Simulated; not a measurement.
**Magnetic state of CrI2 monolayer from several starts**

Aim: find out whether CrI2 monolayer carries moments, and which collinear order costs least.

Calculated with an electronic-structure code; PBEsol with U = 3.5 eV on Cr d; plane-wave spin-polarised DFT, collinear, PAW, self-consistent single point; PAW set soft_1.

## (1) The structure

The cell holds 3 atoms: 1 Cr and 2 I. Cell: a = 4.101 Å, b = 4.101 Å, c = 18.259 Å, α = 90.0°, β = 90.0°, γ = 120.0°. It derives from CrI2. one layer cut from the bulk crystal, unrelaxed, 15 A of vacuum. Vacuum lies along c.

## (2) Order 1, typed as ferro +

The first start has every moment pointing the same way.

Contents of input.yaml:

```yaml
crystal:
  lattice:
    - [4.101192, 0.0, 0.0]
    - [-2.050596, 3.551736, 0.0]
    - [0.0, 0.0, 18.25888]
  atoms:
    - { symbol: Cr, position: [0.666667, 0.333333, 0.500291], spin: 3.0 }
    - { symbol: I, position: [0.0, 0.0, 0.410759] }
    - { symbol: I, position: [0.333333, 0.666667, 0.589241] }
magnetization:
  spin_polarized: true
kpoints:
  mp_grid: { grid: [6, 6, 1] }
hamiltonian:
  xc: pbesol
  hubbard:
    sites: [{ species: Cr, l: d, u_eff: 3.5 }]
    projectors: ortho-atomic
  pseudopotentials: { kind: paw, paw: { folder: soft_1 }, xc_functional: pbe }
scf:
  occupations: { method: fermi_dirac, width: 0.05 }
checkpoint:
  write: ground.run
  compress: false
  write_wavefunctions: false
  write_every: 100000
output:
  write_density: true
  write_potential: true
  elf: true
  volumetric_format: npy
```

On the command line:

```bash
> dft run input.yaml --threads 4 --pin off --max-ram 8192MiB --backend cpu --events-out ev --progress --plain --runs-dir out
```

Numbers of over 12 decimals in the logs are rounded to 6 here.

Output:

```text
Warning: the atoms were moved onto the symmetric positions of the space group found under crystal.symmetry.tolerance 1.0e-5 (fractional; no operation is sought that the atoms, as they stand in a round, miss by more than twice it, and no atom is moved by as much as it), and the run uses the moved positions. Before a round's move an operation carried an atom to 4.10e-6 Å from where it should land, the largest such dist [...]
Engine: dft, x86_64-unknown-linux-gnu
Pseudopotentials: kind: paw
Pseudopotential: Cr, paw, valence charge 14, recommended cutoff 420 eV (normal), soft_1/Cr.paw
Pseudopotential: I, paw, valence charge 17, recommended cutoff 420 eV (normal), soft_1/I.paw
Functional definition: PBEsol
  exchange = pbesol_x
  correlation = pbesol_c
Crystal: 3 atoms, lattice volume = 265.965 Å³
Basis set: ecut = 420 eV, 5161 PW (Γ)
Bands: 31, of which v1, the nominal top of the filled ones, is band 24 counted from 1 (23 counted from 0)
Symmetry: 6 space group operations
Space group: P3m1 (ITA 156), of the structure as read, at distance tolerance 6.4e-5 Å
Magnetic group: BNS 156.49 (UNI 1279), of the structure as read, at distance tolerance 6.4e-5 Å
k-points: 7 of 36 (time reversal used)
Non-local potential: Cr, projectors of the file, l = 0: 3, l = 1: 2, l = 2: 3, l = 3: 1
Non-local potential: I, projectors of the file, l = 0: 2, l = 1: 2, l = 2: 2, l = 3: 1
PAW form: soft (Blöchl's): semilocal exchange-correlation on the pseudo side does not see the compensation charge
PAW frozen core: Cr, regenerated for the run's functional, and the local potential with it (the file was generated under x = pbe(κ = 0.804, μ = 0.219515), c = pbe(β = 0.066725))
PAW frozen core: I, regenerated for the run's functional, and the local potential with it (the file was generated under x = pbe(κ = 0.804, μ = 0.219515), c = pbe(β = 0.066725))
PAW one-centre angular grid: Cr, 590 points (default); XC on 64 Gauss nodes
PAW one-centre angular grid: I, 590 points (default); XC on 64 Gauss nodes
Initial density: superposition of atomic densities (neutral atoms: chi_scale 0, normalization atom)
Starting moments: Σ|m| = 3 μB on 1 of 3 sites
Initial wavefunctions: pseudopotential atomic-orbital guess
Functional: x = pbesol(κ = 0.804, μ = 0.123457), c = pbesol(β = 0.046)
SCF iter   1: F=—  HF=-18212.740007 eV  |F-HF|=—  |Δ(HF+E_count)|=         —  Δρ=2.07e-2 (↑1.22e-2 ↓2.07e-2)  dr2=2.50e0  dr2_m=2.80e-1  M=4.000 μB ∫|m|=4.128 μB  β_m=1.00  ethr=3.10e-3  ⟨swp⟩=12.7  Hψ=2446  notcnv=0
preconditioner: auto → Resta (q_TF=auto, 2.051 Å⁻¹)  ε∞=2.3  [insulator: Δε(μ)=0.157 eV  Ē_g=9.043 eV  σ=0.050 eV  W_gap=0.59  n_scr=52 (ndim 8)  ℏωp=10.2 eV  f_vac=0.625  D(μ)=3.02/eV (n_scr^D=8)  ε∞_Penn≈2.3  vacuum switching on, ρ_ref=5.9e-3 e/Å³]
spin=Collinear: Resta preconditioning applied to the charge; magnetization (m = ρ↑ − ρ↓) channel mixes plain (no charge-response kernel on spin).
SCF iter   2: F=—  HF=-18212.877097 eV  |F-HF|=—  |Δ(HF+E_count)|=   1.37e-1  Δρ=9.05e-3 (↑9.05e-3 ↓7.51e-3)  dr2=1.62e-1  dr2_m=1.34e-1  M=4.000 μB ∫|m|=4.562 μB  β_m=1.00  ethr=3.10e-3  ⟨swp⟩=3.4  Hψ=914  notcnv=0  defer=20
SCF iter   3: F=—  HF=-18212.951456 eV  |F-HF|=—  |Δ(HF+E_count)|=   7.44e-2  Δρ=2.64e-3 (↑2.64e-3 ↓2.43e-3)  dr2=5.54e-2  dr2_m=8.68e-4  M=4.000 μB ∫|m|=4.619 μB  β_m=1.00  ethr=3.38e-4  ⟨swp⟩=3.7  Hψ=731  notcnv=0  defer=22
SCF iter   4: F=—  HF=-18213.068683 eV  |F-HF|=—  |Δ(HF+E_count)|=   1.17e-1  Δρ=8.97e-4 (↑8.04e-4 ↓8.97e-4)  dr2=8.62e-3  dr2_m=1.12e-4  M=4.000 μB ∫|m|=4.650 μB  β_m=0.30  ethr=1.15e-4  ⟨swp⟩=3.1  Hψ=685  notcnv=0  defer=22
Mixer restart at iter 4: flushing history
spin-set hold released at iteration 4 (site moments contracting): the magnetisation degrees of freedom join the quasi-Newton model from the next iteration; the mixer history was flushed
SCF iter   5: F=—  HF=-18213.138232 eV  |F-HF|=—  |Δ(HF+E_count)|=   6.95e-2  Δρ=1.05e-3 (↑1.05e-3 ↓6.43e-4)  dr2=2.37e-3  dr2_m=9.30e-4  M=4.000 μB ∫|m|=4.680 μB  β_m=0.65  ethr=1.80e-5  ⟨swp⟩=1.6  Hψ=503  notcnv=0  defer=22
SCF iter   6: F=—  HF=-18213.218371 eV  |F-HF|=—  |Δ(HF+E_count)|=   8.01e-2  Δρ=3.04e-3 (↑3.04e-3 ↓7.71e-4)  dr2=4.98e-2  dr2_m=3.37e-3  M=4.000 μB ∫|m|=4.672 μB  β_m=0.49  ethr=4.93e-6  ⟨swp⟩=3.6  Hψ=1008  notcnv=0  defer=22
SCF iter   7: F=—  HF=-18213.209071 eV  |F-HF|=—  |Δ(HF+E_count)|=   9.30e-3  Δρ=3.54e-4 (↑3.54e-4 ↓1.98e-4)  dr2=1.57e-4  dr2_m=1.73e-4  M=4.000 μB ∫|m|=4.721 μB  β_m=0.72  ethr=4.93e-6  ⟨swp⟩=3.0  Hψ=978  notcnv=0  defer=20
SCF iter   8: F=—  HF=-18213.209156 eV  |F-HF|=—  |Δ(HF+E_count)|=   8.53e-5  Δρ=1.53e-4 (↑1.53e-4 ↓4.77e-5)  dr2=4.43e-5  dr2_m=2.33e-5  M=4.000 μB ∫|m|=4.726 μB  β_m=0.86  ethr=3.27e-7  ⟨swp⟩=2.2  Hψ=561  notcnv=0  defer=20
SCF iter   9: F=—  HF=-18213.209164 eV  |F-HF|=—  |Δ(HF+E_count)|=   8.24e-6  Δρ=1.61e-5 (↑1.61e-5 ↓1.23e-5)  dr2=4.09e-6  dr2_m=1.57e-7  M=4.000 μB ∫|m|=4.727 μB  β_m=0.75  ethr=9.23e-8  ⟨swp⟩=2.1  Hψ=618  notcnv=0  defer=20
[...]
SCF 1 converged in 12 iterations: F = -18213.209164 eV  dr2 = 1.56e-8
  greatest PAW one-centre occupation: 1.000 electrons in one spin orbital (limit 2), on the Cr atom at site 0 (counted from 0), in its partial waves of l = 0
Symmetry: 2 space group operations
k-points: 13 of 36 (time reversal used)
Initial density: read from a saved state, or passed on in memory by an earlier SCF of this step, an earlier step, the calling program or the single point that the run made first
Starting moments: Σ|m| = 3 μB on 1 of 3 sites; this step starts from the density that it was given
Initial wavefunctions: those read from a saved state, or passed on in memory by an earlier step or the calling program
[...]
preconditioner: auto → Resta (q_TF=auto, 2.051 Å⁻¹)  ε∞=2.2  [insulator: Δε(μ)=0.177 eV  Ē_g=9.292 eV  σ=0.050 eV  W_gap=0.57  n_scr=52 (ndim 8)  ℏωp=10.2 eV  f_vac=0.630  D(μ)=2.29/eV (n_scr^D=6)  ε∞_Penn≈2.2  vacuum switching on, ρ_ref=6.3e-3 e/Å³]
spin=Collinear: Resta preconditioning applied to the charge; magnetization (m = ρ↑ − ρ↓) channel mixes plain (no charge-response kernel on spin).
[...]
SCF iter   7: F=-18213.238994 eV  HF=-18213.238994 eV  |F-HF|=7.19e-9  |Δ(HF+E_count)|=   1.20e-8  Δρ=1.24e-6 (↑1.24e-6 ↓5.78e-7)  dr2=7.04e-9  dr2_m=4.06e-10  M=4.000 μB ∫|m|=4.535 μB  ethr=1.38e-10  ⟨swp⟩=1.0  Hψ=2289  notcnv=0
SCF iter   8: F=-18213.238994 eV  HF=-18213.238994 eV  |F-HF|=7.16e-9  |Δ(HF+E_count)|=  1.82e-11  Δρ=1.24e-6 (↑1.24e-6 ↓5.73e-7)  dr2=7.02e-9  dr2_m=4.13e-10  M=4.000 μB ∫|m|=4.535 μB  ethr=1.47e-11  ⟨swp⟩=1.2  Hψ=2476  notcnv=0
SCF 2 converged in 8 iterations: F = -18213.238994 eV  dr2 = 7.02e-9
iter 1 solved again at ethr=1.45e-11 eV; its pass at ethr=3.10e-3 eV (dr2=6.95e-9 eV) is discarded
SCF iter   1: F=—  HF=-18213.238994 eV  |F-HF|=—  |Δ(HF+E_count)|=         —  Δρ=1.24e-6 (↑1.24e-6 ↓5.72e-7)  dr2=6.97e-9  dr2_m=4.08e-10  M=4.000 μB ∫|m|=4.535 μB  β_m=0.30  ethr=1.45e-11  ⟨swp⟩=2.4  Hψ=3744  notcnv=0
preconditioner: auto → Resta (q_TF=auto, 2.051 Å⁻¹)  ε∞=2.2  [insulator: Δε(μ)=0.241 eV  Ē_g=9.221 eV  σ=0.050 eV  W_gap=0.79  n_scr=52 (ndim 8)  ℏωp=10.2 eV  f_vac=0.631  D(μ)=0.62/eV (n_scr^D=2)  ε∞_Penn≈2.2  vacuum switching on, ρ_ref=6.2e-3 e/Å³]
spin=Collinear: Resta preconditioning applied to the charge; magnetization (m = ρ↑ − ρ↓) channel mixes plain (no charge-response kernel on spin).
SCF iter   2: F=-18213.238994 eV  HF=-18213.238994 eV  |F-HF|=8.88e-10  |Δ(HF+E_count)|=   1.75e-9  Δρ=3.35e-7 (↑3.35e-7 ↓2.53e-7)  dr2=8.13e-10  dr2_m=6.23e-11  M=4.000 μB ∫|m|=4.535 μB  ethr=1.45e-11  ⟨swp⟩=5.4  Hψ=2191  notcnv=0
SCF 3 converged in 2 iterations: F = -18213.238994 eV  dr2 = 8.13e-10
Symmetry: 1 space group operations
k-points: 20 of 36 (time reversal used)
iter 1 solved again at ethr=1.72e-12 eV; its pass at ethr=2.08e-6 eV (dr2=8.25e-10 eV) is discarded
SCF iter   1: F=—  HF=-18213.238994 eV  |F-HF|=—  |Δ(HF+E_count)|=         —  Δρ=3.40e-7 (↑3.40e-7 ↓2.54e-7)  dr2=8.19e-10  dr2_m=6.53e-11  M=4.000 μB ∫|m|=4.535 μB  ethr=1.72e-12  ⟨swp⟩=1.0  Hψ=7190  notcnv=0
spin=Collinear: Resta preconditioning applied to the charge; magnetization (m = ρ↑ − ρ↓) channel mixes plain (no charge-response kernel on spin).
SCF iter   2: F=—  HF=-18213.239020 eV  |F-HF|=—  |Δ(HF+E_count)|=   2.59e-5  Δρ=1.31e-4 (↑1.31e-4 ↓4.00e-5)  dr2=1.51e-4  dr2_m=5.99e-6  M=4.000 μB ∫|m|=4.537 μB  ethr=2.08e-6  ⟨swp⟩=1.0  Hψ=4678  notcnv=0
SCF iter   3: F=—  HF=-18213.238994 eV  |F-HF|=—  |Δ(HF+E_count)|=   2.61e-5  Δρ=3.78e-6 (↑3.77e-6 ↓3.78e-6)  dr2=1.08e-7  dr2_m=4.17e-9  M=4.000 μB ∫|m|=4.535 μB  ethr=3.76e-7  ⟨swp⟩=1.0  Hψ=2640  notcnv=0
SCF iter   4: F=-18213.238994 eV  HF=-18213.238994 eV  |F-HF|=7.28e-12  |Δ(HF+E_count)|=   1.84e-7  Δρ=4.04e-8 (↑4.04e-8 ↓2.37e-8)  dr2=1.07e-11  dr2_m=7.03e-13  M=4.000 μB ∫|m|=4.535 μB  ethr=2.08e-10  ⟨swp⟩=1.0  Hψ=2640  notcnv=0
an SCF along what the orbitals of the run's state read of its open shells (or to have them read: on a GPU, or by another smearing), with 5 of the crystal's symmetry operations given up (20 k-points in place of 7), reached no lower state that the run goes on to. This is no proof of a minimum
WARN: The output density's exchange-correlation potential varies sharply where the density is thin. Do not read a vacuum level from v_tot or v_xc, or from such a field of the output density. On a cell that repeats whose density bears no net charge and no dipole along the vacuum's axis use v_es (v_loc + v_h of the components); under efield.dipole_correction with no amplitude use v_es + v_field, which holds any externa [...]
SCF converged after 2 iterations
Magnetization: 4.0000 μB (26.0000 up, 22.0000 down)
Absolute magnetization: 4.5351 μB (∫|ρ↑−ρ↓|, with the PAW one-centre terms)
Spin contamination: 0.1619 ħ² per cell (⟨S²⟩ above its minimum at these occupations)
Per-site moments (μB) at R_I (Å): [(3.867482, 1.184412), (-0.099641, 1.186897), (-0.098372, 1.184412)]
Free energy (F): -18213.238994 eV
Harris-Foulkes:  -18213.238994 eV  (|F-HF|=8.88e-10)
Internal energy: -18213.232602 eV  (E = F + TS)
E sigma→0 (E₀):  -18213.235798 eV
Entropy (-TS):   -0.006392 eV (-2.131 meV/atom)
Fermi energy:    -0.391903 eV
--- Per-component energies (eV) ---
  E_band       = -1412.732497
  E_kinetic    = 617.798685
  E_local      = -28562.411688  (includes V_loc(G=0)·N_el)
  E_nonlocal   = 288.765085
  E_hartree    = 13775.694581
  E_xc         = -325.700062
  E_vxc        = -363.785288  (∫ρ·V_xc dr)
  E_hubbard    = 1.008717  (on-site DFT+U / exact-exchange correction)
  E_vhub       = -6.311897  (the Hubbard potential's part of the band-sum identity)
  E_paw        = -10605.772866  (= ΣΔE_a)
  E_vpaw       = -938.174546  (= ΣTr[D̂ρ^β])
  E_aug_tail   = -0.004205  (compensation charges beyond the density's cutoff)
  E_ewald      = 6596.404879
  E_core_change = 0.984271  (= ΣΔE_core)
  E_smearing   = -0.006392  (= −TS)
  E_closure    = 0.000000  (closes the sum)
  Σ components = -18213.238994   (vs F -18213.238994, Δ=0.00e0)
--- Band table (eV; the first three rows and the last of 26) ---
  k-point 0 ↑: bands = [... 20 lower, -2.9615, -2.9006, -2.4467, -1.7472, -1.7122, -0.3144, 0.1666, 2.6986, ... 3 higher]
  k-point 1 ↑: bands = [... 20 lower, -3.3373, -3.1782, -2.2763, -2.0888, -1.8746, -1.0584, 0.0724, 3.4883, ... 3 higher]
  k-point 2 ↑: bands = [... 20 lower, -3.4952, -3.4454, -2.9933, -2.4463, -2.3513, -0.9404, 0.0291, 2.8709, ... 3 higher]
  k-point 12 ↓: bands = [... 20 lower, -2.8511, -2.6191, 2.9297, 3.1715, 3.3507, 3.6155, 3.7684, 4.2290, ... 3 higher]
Occupation matrices written to <dir>
```

Elapsed: 42 s, on 4 threads of Intel Xeon Platinum 8488C (Sapphire Rapids), shared host; peak memory 1 GiB; 2.3 min of CPU time.

Reading the cycles: dr2 is the Hartree energy of the density residual (eV), the measure of convergence; HF is the Harris–Foulkes estimate of the energy, which meets the free energy F at convergence.

Site moment by atom:

```
atom  site moment (μB)
 Cr1              3.87
  I2             -0.10
  I3             -0.10
```

The run ends ferromagnetic, with moments up to 3.87 μB.

Spin density in the ca plane at fractional y = 0.000, with atoms of I within 0.2 Å of it.

Ten even steps from '0' (-0.026 e/Å³) to '9' (0.081 e/Å³), each cell a mean:
```
22222222222222211101112222222222222222222222
22222222222222211001233322222222222222222222
22222222222222221112355432212222222222222222
22222222222222222223588632111222222222222222
22222222222222222223699632111222222222222222
22222222222222222123467532112222222222222222
22222222222222221001244332222222222222222222
22222222222222211101122222222222222222222222
22222222222222221101012222222222222222222222
```
Columns run along c (18.3 Å), rows up along a (4.1 Å). Atoms in or near the plane, at fractional coordinates: I at (0.41, 0.00).

Valence density in the ca plane at fractional y = 0.000, with atoms of I within 0.2 Å of it. It is the smooth field of the valence electrons, not physical close to the nuclei.

Ten steps, logarithmic in the rise over the least value, from '0' (0 e/Å³) to '9' (13 e/Å³), each cell a mean:
```
00000000000000125897421000000000000000000000
00000000000000023564311001000000000000000000
00000000000000011222211111110000000000000000
00000000000000000111111222221000000000000000
00000000000000000001111223221000000000000000
00000000000000001111111122211000000000000000
00000000000000012333211111110000000000000000
00000000000000124776321000000000000000000000
00000000000000136998421000000000000000000000
```
Columns run along c (18.3 Å), rows up along a (4.1 Å). Atoms in or near the plane, at fractional coordinates: I at (0.41, 0.00).

ELF in the ca plane at fractional y = 0.000, with atoms of I within 0.2 Å of it. It is the smooth field of the valence electrons, not physical close to the nuclei.

Ten even steps from '0' (0.00) to '9' (0.79), each cell a mean:
```
00000000000136997434772000000000000000000000
00000000000025899767862123321000000000000000
00000000000002478888631257775310000000000000
00000000000000012333211379998631000000000000
00000000000000000111111379998631000000000000
00000000000000135665311368987520000000000000
00000000000013689888841135553100000000000000
00000000000026998545872011110000000000000000
00000000000137996353773000000000000000000000
```
Columns run along c (18.3 Å), rows up along a (4.1 Å). Atoms in or near the plane, at fractional coordinates: I at (0.41, 0.00).

## (3) Order 2, typed as antiferro q=(0,1/2,0) +−

Wavevectors q are in fractions of the reciprocal vectors of the first cell as typed.

Opposed moments come next; the k mesh has the same density, so that energies compare.

The shells start from the occupation matrices of the lowest run so far, in the hope that the orders share one orbital state.

The cell is doubled to 6 atoms to hold this order.

Contents of input.yaml:

```yaml
crystal:
  lattice:
    - [4.101192, 0.0, 0.0]
    - [-4.101192, 7.103472, 0.0]
    - [0.0, 0.0, 18.25888]
  atoms:
    - { symbol: Cr, position: [0.666667, 0.1666665, 0.500291], spin: 3.0 }
    - { symbol: Cr, position: [0.666667, 0.6666665, 0.500291], spin: -3.0 }
    - { symbol: I, position: [0.0, 0.0, 0.410759] }
    - { symbol: I, position: [0.0, 0.5, 0.410759] }
    - { symbol: I, position: [0.333333, 0.3333335, 0.589241] }
    - { symbol: I, position: [0.333333, 0.8333335, 0.589241] }
magnetization:
  spin_polarized: true
kpoints:
  mp_grid: { grid: [6, 3, 1] }
hamiltonian:
  xc: pbesol
  hubbard:
    occupation_matrices:
      a0_more:
        matrix:
          - [0.9944, 0.0, -0.0002, -0.0011, 0.0]
          - [0.0, 0.6439, 0.0, 0.0, 0.2324]
          - [-0.0002, 0.0, 0.9822, 0.0108, 0.0]
          - [-0.0011, 0.0, 0.0108, 0.9859, 0.0]
          - [0.0, 0.2324, 0.0, 0.0, 0.84]
      a0_less:
        matrix:
          - [0.0266, 0.0, -0.0003, -0.0003, 0.0]
          - [0.0, 0.0927, 0.0, 0.0, -0.047]
          - [-0.0003, 0.0, 0.0783, -0.037, 0.0]
          - [-0.0003, 0.0, -0.037, 0.0547, 0.0]
          - [0.0, -0.047, 0.0, 0.0, 0.0609]
    sites:
      - { site: 0, l: d, u_eff: 3.5, starting_ns: [{ spin: up, occupation_matrix: a0_more }, { spin: down, occupation_matrix: a0_less }] }
      - { site: 1, l: d, u_eff: 3.5, starting_ns: [{ spin: up, occupation_matrix: a0_less }, { spin: down, occupation_matrix: a0_more }] }
    projectors: ortho-atomic
  pseudopotentials: { kind: paw, paw: { folder: soft_1 }, xc_functional: pbe }
scf:
  occupations: { method: fermi_dirac, width: 0.05 }
  lower_state_search: "off"
checkpoint:
  write: ground.run
  compress: false
  write_wavefunctions: false
  write_every: 100000
```

Output:

```text
[...]
Crystal: 6 atoms, lattice volume = 531.931 Å³
Basis set: ecut = 420 eV, 10391 PW (Γ)
Bands: 62, of which v1, the nominal top of the filled ones, is band 48 counted from 1 (47 counted from 0)
[... 1 set-up line as in the run before ...]
[...]
k-points: 8 of 18 (time reversal used)
[...]
Starting moments: Σ|m| = 6 μB on 2 of 6 sites
Starting magnetic order: antiferromagnet; a translation exchanges its spin sublattices: spin-degenerate at every k-point
[...]
SCF iter   1: F=—  HF=-36426.818441 eV  |F-HF|=—  |Δ(HF+E_count)|=         —  Δρ=2.08e-2 (↑2.08e-2 ↓2.08e-2)  dr2=6.99e0  dr2_m=7.66e-1  M=0.000 μB ∫|m|=7.997 μB  β_m=1.00  ethr=3.10e-3  ⟨swp⟩=8.4  Hψ=2265  notcnv=0  defer=22
[...]
SCF iter  13: F=-36426.430891 eV  HF=-36426.430891 eV  |F-HF|=4.22e-10  |Δ(HF+E_count)|=   1.85e-8  Δρ=4.05e-7 (↑4.05e-7 ↓4.05e-7)  dr2=2.39e-9  dr2_m=3.48e-10  M=0.000 μB ∫|m|=9.000 μB  ethr=1.04e-10  ⟨swp⟩=2.1  Hψ=913  notcnv=0
SCF 1 converged in 13 iterations: F = -36426.430891 eV  dr2 = 2.39e-9
[...]
SCF converged after 13 iterations
Magnetization: 0.0000 μB (48.0000 up, 48.0000 down)
Absolute magnetization: 8.9870 μB (∫|ρ↑−ρ↓|, with the PAW one-centre terms)
[...]
Per-site moments (μB) at R_I (Å): [(3.834697, 1.184412), (-3.834697, 1.184412), (-0.094219, 1.186897), (0.094219, 1.186897), (-0.093096, 1.184412), (0.093096, 1.184412)]
Free energy (F): -36426.430891 eV
[...]
Internal energy: -36426.424241 eV  (E = F + TS)
E sigma→0 (E₀):  -36426.427566 eV
Entropy (-TS):   -0.006651 eV (-1.108 meV/atom)
Fermi energy:    -0.445576 eV
[...]
--- Specified on-site occupations, and those of the state reported ---
  electrons in the specified blocks: 9.5192 specified, 9.4987 found
  site 0 (l=d) ↑: largest change of an orbital's occupation 0.0331; electrons 4.4464 specified, 4.4264 found; spectral distance 0.0281
  site 1 (l=d) ↓: largest change of an orbital's occupation 0.0331; electrons 4.4464 specified, 4.4264 found; spectral distance 0.0281
[...]
Occupation matrices written to <dir>
```

Elapsed: 5.5 s, on 4 threads; peak memory 1.2 GiB; 20 s of CPU time.

Site moment by atom:

```
atom  site moment (μB)
 Cr1              3.83
 Cr2             -3.83
  I3             -0.09
  I4              0.09
  I5             -0.09
  I6              0.09
```

The run ends antiferromagnetic, with moments up to 3.83 μB, 7.85 meV an atom above the first run in free energy.

## (4) Ranking

Lowest of the starts tried; no proof of the ground state. Ranking, by row:

```
             typed order        final state  order kept  energy over the lowest (meV an atom)  energy (meV a magnetic atom)  largest moment (μB)  net moment (μB a cell)  atoms
                 ferro +      ferromagnetic         yes                                     0                             0                3.867                       4      3
antiferro q=(0,1/2,0) +-  antiferromagnetic         yes                                  7.85                         23.55                3.835                       0      6
```

## (5) Summary of results

```json
{
 "lowest state found": "ferromagnetic (typed ferro +)",
 "largest site moment in that state": "3.87 μB",
 "net moment a cell in that state": "4 μB",
 "next state": "antiferromagnetic, 23.5 meV a magnetic atom higher"
}
```

**Reading.** Of the runs that finished, the ferromagnetic state from the start «ferro +» lies lowest, with moments up to 3.87 μB, 24 meV a magnetic atom below the next, an antiferromagnetic state. The moments on Cr change by no more than 1 % between the orders, so they keep their size.

**Limits.** Only 2 distinct collinear end states were compared; further patterns, canted and longer-period orders are not in the ranking.

[Logs and program files are shortened in this print: banners, set-up blocks, solver, clock and traceback lines can be left out without a mark of their own.]

[Logs are printed without paths, hosts, clocks, repeated set-up lines and the standing remarks that a program may print on its own settings, such as how far it seeks lower states.]

[Hosts, paths, dates, database ids (printed as entryN), source tags and the programs' standing remarks are cut or masked in the printed files.]

[Where a cell is said to come from a database of computed structures, the database is the Materials Project.]
